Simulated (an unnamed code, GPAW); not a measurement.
# CaP2 (model structure): optical spectrum from first principles, part 2 of 2

Aim: the dielectric function of CaP2 (model structure), and the optical constants that follow from it. The structure is a model built here, which may or may not match a known phase. It was built so: All N replaced by P and Sr replaced by Ca in the I4/mmm structure of SrN2. The cell is first relaxed with the unnamed code.

GPAW 26.7.0; DFT, PBE, plane-wave PAW (GPAW data sets), scalar-relativistic, RPA, optical limit.

So far: Set-up; Relaxation.

### Step 3. Ground state

First the ground state: is it a metal or has it a gap?

This step: DFT, PBE, plane-wave PAW (GPAW data sets), scalar-relativistic, ground state (GPAW 26.7.0).

Input file gs.py:

```python
from ase import Atoms
from ase.dft.bandgap import bandgap
from gpaw import GPAW, PW, FermiDirac

atoms = Atoms(['Ca', 'P', 'P'],
              cell=[[-2.03436196, 2.03436196, 3.97858761],
                    [2.03436196, -2.03436196, 3.97858761],
                    [2.03436196, 2.03436196, -3.97858761]],
              scaled_positions=[[1.00000000, 1.00000000, 1.00000000],
                                [0.63073221, 0.63073221, 0.00000000],
                                [0.36926779, 0.36926779, 0.00000000]],
              pbc=[True, True, True])
atoms.calc = GPAW(mode=PW(400), xc='PBE', kpts={'size': (8, 8, 8), 'gamma': True},
                  occupations=FermiDirac(0.05), maxiter=150, txt='gs.txt')
print('energy (eV)', atoms.get_potential_energy())
print('Fermi level (eV)', atoms.calc.get_fermi_level())
print('valence electrons', atoms.calc.get_number_of_electrons())
print('gap (eV)', bandgap(atoms.calc, output=None)[0])
print('direct gap (eV)', bandgap(atoms.calc, direct=True, output=None)[0])
atoms.calc.write('gs.gpw')
```

Started as:

```
$ OMP_NUM_THREADS=1 python gs.py
```

Numbers of over 12 decimals in the logs are rounded to 6 here.

The log of the run:

```text
__  _  _
 | _ |_)|_||  |
 |__||  | ||/\| - 26.7.0

Versions:
  Python: 3.12.14
  ASE:    3.29.0
  Numpy:  2.5.5
  Scipy:  1.18.1
  Libxc:  7.0.0

Input parameters:
  mode=PW(ecut=400.0),
  kpts=MonkhorstPack(size=(8, 8, 8), gamma=True),
  maxiter=150,
  occupations=Occupations(name='fermi-dirac', width=0.05, fixmagmom=False),
  xc=XC(name='PBE')

Diagonalizing LCAO Hamiltonian
Converting LCAO to pw mode

       P      Ca

       P

Atoms  # Å, Bohr magnetons
|   | symbol |         x |         y |        z |    initial magnetic moments |
| 0 |     Ca |  2.034362 |  2.034362 | 3.978588 | ( 0.0000,  0.0000,  0.0000) |
| 1 |      P |  0.000000 | -0.000000 | 5.018847 | ( 0.0000,  0.0000,  0.0000) |
| 2 |      P | -0.000000 |  0.000000 | 2.938329 | ( 0.0000,  0.0000,  0.0000) |

Unit cell  # Å
| periodic |         x |         y |         z |  lengths |     angles |
|      yes | -2.034362 |  2.034362 |  3.978588 | 4.909829 | 131.043875 |
|      yes |  2.034362 | -2.034362 |  3.978588 | 4.909829 | 131.043875 |
|      yes |  2.034362 |  2.034362 | -3.978588 | 4.909829 |  71.743380 |

Number of symmetries: 16
Symmetry operations  # r_c * U_cc + t_c -> r_c
|    | kind |            matrix            |
|  0 |  σ   |  1, 1, 1,  0, 0,-1,  0,-1, 0 |
|  1 |  C4  |  1, 1, 1,  0, 0,-1, -1, 0, 0 |
|  2 |  E   |  1, 0, 0,  0, 1, 0,  0, 0, 1 |
|  3 |  σ   |  1, 0, 0,  0, 1, 0, -1,-1,-1 |
|  4 |  σ   |  0, 1, 0,  1, 0, 0,  0, 0, 1 |
|  5 |  C2  |  0, 1, 0,  1, 0, 0, -1,-1,-1 |
|  6 |  C2  |  0, 0, 1, -1,-1,-1,  1, 0, 0 |
|  7 |  S4  |  0, 0, 1, -1,-1,-1,  0, 1, 0 |
|  8 |  C4  |  0, 0,-1,  1, 1, 1,  0,-1, 0 |
|  9 |  σ   |  0, 0,-1,  1, 1, 1, -1, 0, 0 |
| 10 |  σ   |  0,-1, 0, -1, 0, 0,  1, 1, 1 |
| 11 |  C2  |  0,-1, 0, -1, 0, 0,  0, 0,-1 |
| 12 |  C2  | -1, 0, 0,  0,-1, 0,  1, 1, 1 |
| 13 |  i   | -1, 0, 0,  0,-1, 0,  0, 0,-1 |
| 14 |  S4  | -1,-1,-1,  0, 0, 1,  1, 0, 0 |
| 15 |  C2  | -1,-1,-1,  0, 0, 1,  0, 1, 0 |

BZ-sampling:
  Number of BZ points: 512
  Number of IBZ points: 59

  Monkhorst-Pack size: [8, 8, 8]
  Monkhorst-Pack shift: [0.0625, 0.0625, 0.0625]

K-points  # in reciprocal-cell coordinates
|     |                                coordinates |     weight |
|   0 | (  0.00000000,   0.00000000,   0.00000000) | 0.00195312 |
|   1 | (  0.12500000,  -0.12500000,   0.00000000) | 0.00781250 |
|   2 | (  0.12500000,  -0.12500000,   0.12500000) | 0.00781250 |
|   3 | (  0.12500000,   0.00000000,   0.00000000) | 0.01562500 |
|   4 | (  0.12500000,   0.12500000,  -0.12500000) | 0.00390625 |
|   5 | (  0.25000000,  -0.25000000,   0.00000000) | 0.00781250 |
|   6 | (  0.25000000,  -0.25000000,   0.12500000) | 0.01562500 |
|   7 | (  0.25000000,  -0.25000000,   0.25000000) | 0.00781250 |
|   8 | (  0.25000000,  -0.12500000,   0.00000000) | 0.03125000 |
|   9 | (  0.25000000,  -0.12500000,   0.12500000) | 0.01562500 |
| ... |                                            |            |
|  58 | (  0.50000000,   0.50000000,   0.50000000) | 0.00195312 |

Plane wave coefficients: 1216
Cutoff: 400.0 eV

Spin-components: 1 (collinear spins)
Bands:           13
Projectors:      15
Spin-degeneracy: 2
Datatype:        complex128

Parallelization:
  kpt:    1
  domain: 1
  band:   1

Density:
  Valence electrons: 20.0
  Components: 1
  Grid points: [24 24 24]
  Charge: 0.0  # |e|

Potential:
  Grid points: [24 24 24]

species:
  Ca:
    name:    Calcium
    id:
    Z:       20.0
    valence: 10
    core:    10
    charge:  0.0  # [|e|]
    compensation charges:
      type: gauss
      rc: 0.37  # [Å]
      lmax: 2
    cutoffs:
      filter: 2.10  # [Å]
      core: 1.17  # [Å]
    projectors
    | kind |    occ | energy [eV] | rcut [Å] |
    |   3s |  2.000 |     -47.086 |    1.175 |
    |   4s |  2.000 |      -3.766 |    1.175 |
    |   3p |  6.000 |     -28.008 |    1.154 |
    |    p |        |      -0.797 |    1.154 |
    |    d |        |       0.000 |    0.937 |

    Using partial waves for Ca as LCAO basis

  P:
    name:    Phosphorus
    id:
    Z:       15.0
    valence: 5
    core:    10
    charge:  0.0  # [|e|]
    compensation charges:
      type: gauss
      rc: 0.30  # [Å]
      lmax: 2
    cutoffs:
      filter: 1.69  # [Å]
      core: 1.81  # [Å]
    projectors
    | kind |    occ | energy [eV] | rcut [Å] |
    |   3s |  2.000 |     -13.968 |    0.953 |
    |   3p |  3.000 |      -5.506 |    0.953 |
    |    s |        |      13.244 |    0.953 |
    |    p |        |      21.705 |    0.953 |
    |    d |        |       0.000 |    0.953 |

    Using partial waves for P as LCAO basis

Reference energy: -37116.696550  # eV

eigensolver:
  PPCG
  Converge bands: occupied
  niter=2

density mixing:
  MSR1-Mixer
  Pratt-step length: 0.05
  Maximum mixing coefficient: 0.75
  Old densities: 10
  SVD Regularization: 0.005
  Good broyden scale: 1.0
  Trust region scale: 1.0
  Backstep threshold: 4.0
  History deletion threshold: 6.0
  Fourier metric: weight=20.0, sigma=0.015

occupation numbers:
  Fermi-Dirac:
    width: 0.0500  # eV

poisson solver:
  ecut: 3200.0  # eV

xc functional:
  name: PBE with 2 nearest neighbor stencil

convergence criteria:
- Maximum [total energy] change in last 3 cyles: 0.0005 eV / valence electron
- Maximum integral of absolute [dens]ity change: 0.0001 electrons / valence electron
- Maximum integral of absolute [eigenst]ate change: 4e-08 eV^2 / valence electron
maximum number of iterations: 150

SCF iterations
|iter     |      energy | eigst |  dens |
|iter:   1||  -14.194753 | +0.23 |       |
|iter:   2||  -14.325308 | -1.07 | -1.34 |
|iter:   3||  -14.292023 | -2.02 | -1.39 |
|iter:   4||  -14.295149 | -2.69 | -1.58 |
|iter:   5||  -14.290823c| -3.08 | -1.79 |
|iter:   6||  -14.289070c| -3.92 | -2.21 |
|iter:   7||  -14.288653c| -4.15 | -2.59 |
|iter:   8||  -14.288637c| -5.06 | -3.09 |
|iter:   9||  -14.288636c| -5.94 | -3.87 |
|iter:  10||  -14.288637c| -6.99 | -4.38c|
|iter:  11||  -14.288637c| -7.64c| -4.72c|

Converged in 11 steps
Energy contributions relative to reference atoms: (reference = -37116.696550)

Energy contributions:
  Kinetic:          13.935503
  Coulomb:         -10.918088
  Zero:             -0.603515
  External:          0.000000
  Xc:              -16.696376
  Entropy:          -0.012322
  Spinorbit:         0.000000
  ----------------------------
  Free energy:     -14.294798
  Extrapolated:    -14.288637

dipole moment: (-17.741739, -17.741739, 8.424969)  # |e|*Ang

Fermi level: 5.935
Eigenvalues  # (at kpt = [0.000, 0.000, 0.000])
| band index |      eig [eV] | occ [0-2] |
|          0 |       -35.074 |     2.000 |
|        ... |               |           |
|          3 |       -16.126 |     2.000 |
|          4 |        -7.182 |     2.000 |
|          5 |        -0.944 |     2.000 |
|          6 |         0.880 |     2.000 |
|          7 |         4.083 |     2.000 |
|          8 |         4.083 |     2.000 |
|          9 |         4.821 |     2.000 |
|         10 |         4.821 |     2.000 |
|         11 |         8.524 |     0.000 |
|         12 |         8.728 |     0.000 |

No gap
No difference between direct/indirect transitions

--- standard output ---
energy (eV) -14.288637
Fermi level (eV) 5.935246
valence electrons 20.0
gap (eV) 0.0
direct gap (eV) 0.0
```

This step gave:

* energy: -14.29 eV
* Fermi energy: 5.935 eV
* electrons: 20

There are states at the Fermi level within the smearing, so the occupations stay smeared and the carriers get a Drude term.

### Step 4. Bands for the response

At the fixed density, many empty bands are solved on the mesh of the response, since the spectrum sums over them.

This step: DFT, PBE, plane-wave PAW (GPAW data sets), scalar-relativistic, bands at fixed density (GPAW 26.7.0).

Input file nscf.py:

```python
from ase.dft.bandgap import bandgap
from gpaw import GPAW, FermiDirac

calc = GPAW('gs.gpw').fixed_density(kpts={'size': (14, 14, 14), 'gamma': True}, nbands=49, convergence={'bands': 43},
                                    occupations=FermiDirac(0.05), txt='nscf.txt')
print('gap (eV)', bandgap(calc, output=None)[0])
print('direct gap (eV)', bandgap(calc, direct=True, output=None)[0])
print('top band over the Fermi level (eV)', min(calc.get_eigenvalues(kpt=k)[42] for k in range(len(calc.get_ibz_k_points()))) - calc.get_fermi_level())
calc.write('full.gpw', mode='all')
```

Started as:

```
$ OMP_NUM_THREADS=1 python nscf.py
```

The log of the run:

```text
Diagonalizing LCAO Hamiltonian
Converting LCAO to pw mode
convergence criteria:
- Maximum integral of absolute [eigenst]ate change: 4e-08 eV^2 / valence electron
maximum number of iterations: 150

SCF iterations
|iter     |      energy | eigst |  dens |
|iter:   1||             | +3.58 |       |
|iter:   2||             | +2.24 |       |
|iter:   3||             | +1.19 |       |
|iter:   4||             | -0.03 |       |
|iter:   5||             | -1.13 |       |
|iter:   6||             | -2.18 |       |
|iter:   7||             | -3.10 |       |
|iter:   8||             | -4.14 |       |
|iter:   9||             | -5.06 |       |
|iter:  10||             | -6.12 |       |
|iter:  11||             | -6.92 |       |
|iter:  12||             | -7.41c|       |
SCF steps: 12
  __  _  _
 | _ |_)|_||  |
 |__||  | ||/\| - 26.7.0

Versions:
  Python: 3.12.14
  ASE:    3.29.0
  Numpy:  2.5.5
  Scipy:  1.18.1
  Libxc:  7.0.0

Input parameters:
  mode=PW(ecut=400.0),
  convergence={'bands': 43},
  gpts=array([24, 24, 24]),
  kpts=MonkhorstPack(size=(14, 14, 14), gamma=True),
  maxiter=150,
  nbands=49,
  occupations=Occupations(name='fermi-dirac', width=0.05, fixmagmom=False),
  parallel={},
  xc=XC(name='PBE')

--- standard output ---
gap (eV) 0.0
direct gap (eV) 0.0
top band over the Fermi level (eV) 25.319751
```

### Step 5. Dielectric function, RPA

Transitions between filled and empty bands, summed over the zone, give the optical response, so mesh, band count and broadening shape it.

The induced potential is part of this response.

This step: DFT, PBE, plane-wave PAW (GPAW data sets), scalar-relativistic, RPA, optical limit (GPAW 26.7.0).

Input file df.py:

```python
from gpaw.response.df import DielectricFunction

df = DielectricFunction('full.gpw', frequencies={'type': 'nonlinear', 'domega0': 0.03, 'omega2': 8},
                        ecut=30,
                        eta=0.1,
                        nbands=43,
                        rate=0.03,
                        txt='df.txt')
for direction in ['x', 'z']:
    df.get_dielectric_function(xc='RPA', direction=direction, filename=f'df_{direction}.csv')
```

Started as:

```
$ OMP_NUM_THREADS=1 python df.py
```

The log of the run:

```text
Using integrator: PointIntegrator
NonLinearFrequencyDescriptor(from 0.000 to 69.002 eV, 504 points)
Nonperiodic BCs:  [False False False]
Using integrator: PointIntegrator
NonLinearFrequencyDescriptor(from 0.000 to 69.002 eV, 504 points)
Nonperiodic BCs:  [False False False]
Using integrator: PointIntegrator

Calculating chi0 body with:
    Ground state adapter containing:
    Number of spins: 1
    Number of kpoints: 2744
    Number of irreducible kpoints: 244
    Number of completely occupied states: 9
    Number of partially occupied states: 11

    Linear response parametrization:
    q_c: [0.0, 0.0, 0.0]
    Number of frequency points: 504
    Planewave cutoff: 30.0
    Number of bands: 43
    Number of planewaves: 23
    Broadening (eta): 0.1

Integrating chi0 body.

Symmetries of q_c:
    Direct symmetries (Uq -> q): 16
    Indirect symmetries (TUq -> q): 0
In total 16 allowed symmetries.

244 groups of equivalent kpoints. 91.107872% reduction.

Integral kind: spectral function

Calculating chi0 optical extensions with:
    Ground state adapter containing:
    Number of spins: 1
    Number of kpoints: 2744
    Number of irreducible kpoints: 244
    Number of completely occupied states: 9
    Number of partially occupied states: 11

    Linear response parametrization:
    Number of frequency points: 504
    Planewave cutoff: 30.0
    Number of bands: 43
    Number of planewaves: 23
    Broadening (eta): 0.1
Integrating chi0 head and wings.

Symmetries of q_c:
    Direct symmetries (Uq -> q): 16
    Indirect symmetries (TUq -> q): 0
In total 16 allowed symmetries.

244 groups of equivalent kpoints. 91.107872% reduction.

Integral kind: spectral function wings

Calculating drude chi0 with:
    Number of frequency points:504
    Plasma frequency decay rate: 0.03 eV

    Ground state adapter containing:
    Number of spins: 1
    Number of kpoints: 2744
    Number of irreducible kpoints: 244
    Number of completely occupied states: 9
    Number of partially occupied states: 11

Symmetries of q_c:
    Direct symmetries (Uq -> q): 16
    Indirect symmetries (TUq -> q): 0
In total 16 allowed symmetries.

244 groups of equivalent kpoints. 91.107872% reduction.

Integral kind: intraband
Plasma frequency:
[[3.9 +0.j 0.  -0.j 0.  +0.j]
 [0.  -0.j 3.9 +0.j 0.  +0.j]
 [0.  +0.j 0.  +0.j 6.93-0.j]]
```

Read-outs, printed or worked out from the files:

| Property | Result |
| --- | --- |
| centre of weight of the strongest loss peak in the window | 17.65 eV |

Some rows of df_x.csv (energy; Re and Im without local fields; Re and Im with them):

```text
0.000000, 16945.455142, 0.000000, 16943.977561, 0.000000
0.555532, -36.610631, 15.044317, -38.156624, 14.655963
1.143969, -6.853448, 9.327912, -7.805264, 8.686684
1.768324, -0.249517, 2.585153, -1.112745, 2.338185
2.431988, 4.744897, 3.496321, 3.467356, 3.371978
3.138794, 7.310755, 5.794779, 5.476554, 4.691684
3.893091, 2.206277, 6.781931, 1.869990, 5.417098
4.699832, 1.575158, 4.915341, 1.258382, 3.995248
5.564682, 2.689266, 5.297509, 2.250233, 4.011679
6.494155, 0.912137, 7.068308, 1.456216, 5.449373
7.495775, -1.176581, 5.418701, -0.378512, 4.461155
8.578281, -1.727908, 4.158135, -0.168038, 3.374175
9.751884, -1.111525, 2.122159, -0.600144, 2.052725
11.028587, -1.030484, 1.866348, -0.182513, 1.736173
12.422601, -0.785214, 1.178525, -0.072418, 1.279796
13.950874, -0.508669, 0.575582, 0.051703, 1.075394
15.633783, -0.012848, 0.232468, -0.109804, 0.629566
17.496047, 0.276200, 0.151733, 0.161427, 0.464008
19.567954, 0.572983, 0.070014, 0.317559, 0.263436
21.887015, 0.946306, 0.079847, 0.615967, 0.189953
24.500258, 1.388744, 0.399229, 0.712796, 0.266915
```

The Im ε has structure finer than the step of the table below, so its rows give means over 1 eV, whole bins alone (the curve runs from 0.305 to 25.3 eV). Peaks (eV: height): E ∥ x 3.6: 6.89, 6.5: 5.45; E ∥ z 2.7: 8.59, 3.6: 10.1, 5.8: 7.90.

Sum at mesh points, not converged in k. Im ε against photon energy; means over each step:

```csv
photon energy (eV),E ∥ x,E ∥ z
1,10.2,7.53
2,2.68,4.62
3,4.35,7.20
4,5.60,6.60
5,3.99,4.86
6,4.52,7.00
7,4.92,4.17
8,3.43,3.17
9,2.96,2.21
10,1.98,2.03
11,1.69,1.39
12,1.38,1.10
13,1.23,0.775
14,1.13,0.526
15,0.950,0.435
16,0.591,0.312
17,0.527,0.250
18,0.428,0.193
19,0.340,0.155
20,0.227,0.138
21,0.188,0.168
22,0.198,0.172
23,0.252,0.151
24,0.276,0.185
```

Values under 1 per cm are given as 1; sum at mesh points, not converged in k. Absorption coefficient against photon energy:

```csv
photon energy (eV),E ∥ x (1/cm),E ∥ z (1/cm)
1.01,3.6e5,6.7e5
1.99,1.7e5,4.0e5
3.02,2.5e5,4.9e5
3.98,5.6e5,8.1e5
4.98,5.8e5,5.6e5
6.02,6.8e5,1.2e6
6.99,1.0e6,1.2e6
8.03,1.1e6,1.4e6
9.02,1.3e6,1.2e6
10.03,1.1e6,1.4e6
11.03,1.1e6,1.3e6
12.02,1.1e6,1.3e6
13.00,1.1e6,1.2e6
14.04,1.0e6,9.8e5
14.96,1.2e6,8.6e5
16.03,8.8e5,6.4e5
16.96,8.3e5,5.0e5
18.05,6.6e5,3.3e5
18.97,5.6e5,2.6e5
20.06,3.5e5,1.9e5
20.95,2.7e5,2.6e5
22.02,2.7e5,2.5e5
23.01,3.5e5,2.1e5
24.04,4.0e5,2.9e5
24.97,4.1e5,2.4e5
```

Sum at mesh points, not converged in k. Table of Im ε, E ∥ x by photon energy; read off at these points:

```csv
photon energy (eV),without local fields,with local fields
1.0,10.8,10.2
2.0,2.25,2.04
3.0,4.53,3.76
3.6,8.93,6.89
4.0,6.85,5.50
5.0,5.20,4.10
6.0,5.67,4.18
6.4,7.14,5.40
7.0,6.10,4.81
8.0,4.26,3.21
9.0,2.81,3.06
10.0,2.12,1.98
11.0,1.89,1.74
12.0,1.29,1.34
13.0,0.902,1.29
14.0,0.564,1.10
15.0,0.280,0.991
16.0,0.241,0.598
17.0,0.193,0.553
18.0,0.134,0.431
19.0,0.0901,0.355
20.0,0.0648,0.224
21.0,0.0617,0.180
22.0,0.0968,0.192
23.0,0.191,0.249
24.0,0.325,0.277
25.0,0.590,0.281
```

The reflectivity at normal incidence has structure finer than the step of the table below, so its rows give means over 1 eV, whole bins alone (the curve runs from 0.305 to 25.3 eV). Peaks (eV: height): E ∥ x 3.7: 30.2, 7.6: 32.8, 9.1: 32.5, 15.1: 25.6; E ∥ z 2.8: 43.4, 3.8: 47.3, 6.4: 45.9, 7.3: 43.5, 8.1: 44.8, 13.4: 46.3.

Sum at mesh points, not converged in k. Table of reflectivity at normal incidence by photon energy; means over each step:

```csv
photon energy (eV),E ∥ x (%),E ∥ z (%)
1,70.7,96.3
2,26.6,54.6
3,21.8,35.7
4,27.0,40.0
5,21.1,26.1
6,22.6,40.2
7,29.1,41.5
8,28.1,41.1
9,30.1,38.1
10,27.2,37.6
11,22.4,39.2
12,21.5,38.2
13,19.4,41.8
14,17.1,37.8
15,22.8,31.8
16,19.6,27.8
17,14.1,18.8
18,11.6,11.2
19,9.30,6.90
20,5.94,3.64
21,3.06,2.66
22,1.66,1.89
23,1.35,1.63
24,1.42,1.11
```

The loss function −Im 1/ε at q → 0 has structure finer than the step of the table below, so its rows give means over 1 eV, whole bins alone (the curve runs from 0.305 to 25.3 eV). Peaks (eV: height): E ∥ x 1.9: 0.448, 16.3: 1.87, 17.5: 1.92; E ∥ z 16.7: 3.48.

Sum at mesh points, not converged in k. The loss function −Im 1/ε at q → 0 by energy loss; means over each step:

```csv
energy loss (eV),E ∥ x,E ∥ z
1,0.0503,0.00348
2,0.249,0.117
3,0.113,0.137
4,0.161,0.155
5,0.208,0.195
6,0.177,0.135
7,0.201,0.199
8,0.291,0.242
9,0.323,0.341
10,0.476,0.366
11,0.581,0.471
12,0.712,0.595
13,0.814,0.736
14,0.886,1.28
15,1.03,1.96
16,1.68,3.10
17,1.79,3.31
18,1.88,2.06
19,1.77,1.11
20,1.17,0.577
21,0.636,0.536
22,0.454,0.441
23,0.463,0.374
24,0.492,0.357
```

From ε follow the optical constants at some laser and lamp lines:

```csv
wavelength (nm),n x,k x,R (%) x,1/α x,n z,k z,R (%) z,1/α z
1550,1.36,4.235,76.8,29 nm,0.47,8.515,97.5,14 nm
1064,1.37,3.069,63.5,28 nm,0.31,5.438,96.1,16 nm
633,1.16,0.915,15.7,55 nm,1.22,1.968,44.6,26 nm
450,2.12,0.752,17.7,48 nm,1.83,2.201,43.0,16 nm
405,2.43,0.830,21.9,39 nm,1.89,1.611,30.9,20 nm
365,2.44,1.267,27.4,23 nm,2.24,1.757,34.0,17 nm
308,1.96,1.407,27.0,17 nm,1.43,1.953,41.2,13 nm
```

In reflection the computed colour is faintly violet: x = 0.315, y = 0.312, luminous reflectivity 26 %.

### Step 6. Results

```json
{
 "centre of weight of the strongest loss peak in the window, first axis": "17.6 eV"
}
```

At this level (PBE, RPA) CaP2 is a metal. The mesh is too coarse to trust the carriers' weight, the reflectivity or the colour to better than tens of per cent. The cell shrank by 3.0 % in volume. In reflection the computed colour is faintly violet: x = 0.315, y = 0.312, luminous reflectivity 26 %. The carriers' damping of 0.03 eV is typed, not computed; it shapes the response at the lowest energies. The curves end at 25 eV, about where the summed bands run out. GPAW's carrier term has the form −ωp²/(ω + i·rate)², which damps like twice the rate and fails at low energy, so the curves leave the lowest energies out. The sum runs over mesh points 0.16 Å⁻¹ apart with no interpolation, so peaks are partly noise of the mesh, and the Drude plasma energy, a sum over the Fermi surface, isn't converged.

[Machine, clock and banner lines and Python warnings are left out of the logs.]

[Logs are printed without paths, hosts, clocks, repeated set-up lines and the standing remarks that a program may print on its own settings, such as how far it seeks lower states.]

[Hosts, paths, dates, database ids (printed as entryN), source tags and the programs' standing remarks are cut or masked in the printed files.]
